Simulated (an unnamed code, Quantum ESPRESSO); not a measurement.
# NaCl: electronic free energy of the static lattice less the lowest against volume, fitted and tested on a withheld row

The database entry behind the starting cell differs from later determinations by our own check (an axis about 0.4 % short against later determinations), so it need not match the best structure at ambient conditions.

System: NaCl, 1 Na and 1 Cl in the cell, space group Fm-3m.

Method: DFT PBEsol, scalar-relativistic, plane waves, GBRV ultrasoft pseudopotentials (Quantum ESPRESSO 7.5). Settings shared by all rows: cutoff 45 Ry, 8×8×8 k-mesh, fixed occupations, SCF threshold 1.00e-12 Ry.

Each row is one run; the cell is scaled evenly and the fractional positions agree within 0.0002.

The table, with one value held back (times on 2 MPI ranks of Intel Xeon Platinum 8488C (Sapphire Rapids), shared host):

| volume (Å³/atom) | electronic free energy of the static lattice less the lowest (meV/atom) | time |
| --- | --- | --- |
| 20.746 | 7.320 | 5.3 s |
| 21.408 | ? | 5.3 s |
| 22.07 | 0.000 | 6.1 s |
| 22.732 | 1.458 | 6.2 s |
| 23.394 | 5.626 | 6.5 s |

Q: Choose a law, fit it, and give the withheld electronic free energy of the static lattice less the lowest (volume = 21.408 Å³/atom).

**Law.** Energy against volume follows the Birch–Murnaghan form, which is a polynomial in the Eulerian strain: second order (which fixes B′ at 4), a parabola in t = (V/22.07)^(−2/3) − 1. In symbols, E = c0 + c1 t + c2 t², with electronic free energy of the static lattice less the lowest in meV/atom.

**Fit.** Least squares on 4 rows gives c0 = 0.012952, c1 = 4.95553 and c2 = 4002.66.

| volume (Å³/atom) | t | computed | fit | computed − fit |
| --- | --- | --- | --- | --- |
| 20.746 | 0.042106 | 7.320 | 7.3180 | 0.0020 |
| 22.07 | 0 | 0.000 | 0.0130 | -0.0130 |
| 22.732 | -0.01951 | 1.458 | 1.4399 | 0.0181 |
| 23.394 | -0.038096 | 5.626 | 5.6331 | -0.0071 |

The slope vanishes at t = -6.19e-4, so the minimum lies at V = 22.07 × (1 + t)^(−3/2) = 22.09 Å³/atom. There B = V d²E/dV² = (4/9)(1 + t)² (d²E/dt²) / V = 25.8 GPa.

**Prediction.** At volume = 21.408 Å³/atom, t = 0.020511, so the law predicts 1.7984 meV/atom. The computed value is 1.752 meV/atom, 0.0464 below the prediction. The row lies between fitted rows, so this is an interpolation.

[Hosts, paths, dates, database ids (printed as entryN), source tags and the programs' standing remarks are cut or masked in the printed files.]
